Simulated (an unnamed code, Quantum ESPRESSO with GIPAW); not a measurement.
# From a shielding tensor to span, skew and asymmetry: 19F in Li3GaF6

A GIPAW calculation (PBEsol, plane-wave PAW, Quantum ESPRESSO with GIPAW in a patched development version; no macroscopic shape term) gives this shielding tensor, in ppm and Cartesian axes, for one F site of Li3GaF6 (atom 2; bound to GaLi5; site symmetry 4mm):

```
    362.95        0.00        0.00
      0.00      275.40        0.00
      0.00        0.00      275.40
```

The cell is the Fm-3m form of a database entry, atoms relaxed, static and at 0 K.

To turn shieldings into shifts, lines fitted to measured solids are used. 19F: δ = (90.6 − σ) / 1.258, zero at CFCl3, fitted to 14 measured values, from BaF2, BaLiF3, CdF2, InF3, K3YF6, KF, LiF, MgF2 and NaF and others, with a scatter of 7.1 ppm r.m.s. (CaF2, LaF3 and ScF3 fall off this line, as semilocal functionals put their cations' empty d or f shells too low, and are left out), on σ without the shape term. Kinds of site that fitted badly were split off after the misses were seen, so the scatter is that of the points kept.

**Task.** Find the isotropic shielding, the principal values, span and skew, and the reduced anisotropy and asymmetry, and turn them into shifts.

1. The isotropic value is a third of the trace: (362.95 + 275.40 + 275.40) / 3 = 304.6 ppm.

2. Line positions depend to first order on the symmetric part alone, (σ + σᵀ)/2, which here differs from the tensor by rounding at most. Less the isotropic value it is

```
     58.37        0.00        0.00
      0.00      -29.18        0.00
      0.00        0.00      -29.18
```

3. For this traceless matrix D, let p = tr(D²)/6 = 851.7 and q = det(D)/2 = 24854. With φ = arccos(q / p^(3/2)) / 3 = 0.00°, the eigenvalues are 2√p cos(φ + 120°·m): 58.4, -29.2 and -29.2. So σ11 = 275.4, σ22 = 275.4 and σ33 = 362.9 ppm.

4. Span Ω = σ33 − σ11 = 87.6 ppm. Skew κ = 3(σ_iso − σ22)/Ω = 1.00.

5. In the Haeberlen order, zz is the value farthest from σ_iso (362.9), yy the nearest (275.4). The reduced anisotropy is σ_zz − σ_iso = 58.4 ppm and η = (σ_yy − σ_xx)/(σ_zz − σ_iso) = 0.00. η = 0 and κ = ±1 follow from the axis through the site.

6. On the shift scale δ = (90.6 − σ) / 1.258: δ_iso = -170.2 ppm, δ11 = -147.0, δ22 = -147.0, δ33 = -216.6 ppm. From the shielding alone, a static powder pattern of a rigid site has its edges at δ11 and δ33 and its peak at δ22; dipolar couplings among these abundant spins would blur it. The line's scatter, 7.1 ppm, is the least error to expect on δ_iso. The slope was fitted to isotropic values, so its use on principal values is an assumption.

Measured cost of this study's runs, whether or not they are used above (PBEsol, Li3GaF6, 10 atoms, k-mesh 3×3×3, cutoff 70 Ry), all on 4 MPI ranks of Arm Neoverse V1, shared host:

| program | run | wall time |
| --- | --- | --- |
| Quantum ESPRESSO's pw.x | SCF | 20 s |
| Quantum ESPRESSO's gipaw.x | NMR shieldings | 4.5 min |

Each time is that of one step. Some steps read the files of earlier runs, which need not all be listed here.

[Banner, clock, file and message-heading lines were taken out of the pw.x and gipaw.x logs.]

[Logs are printed without paths, hosts, clocks, repeated set-up lines and the standing remarks that a program may print on its own settings, such as how far it seeks lower states.]

[Hosts, paths, dates, database ids (printed as entryN), source tags and the programs' standing remarks are cut or masked in the printed files.]

[This study's Quantum ESPRESSO runs used a patched development version (8.0dev).]
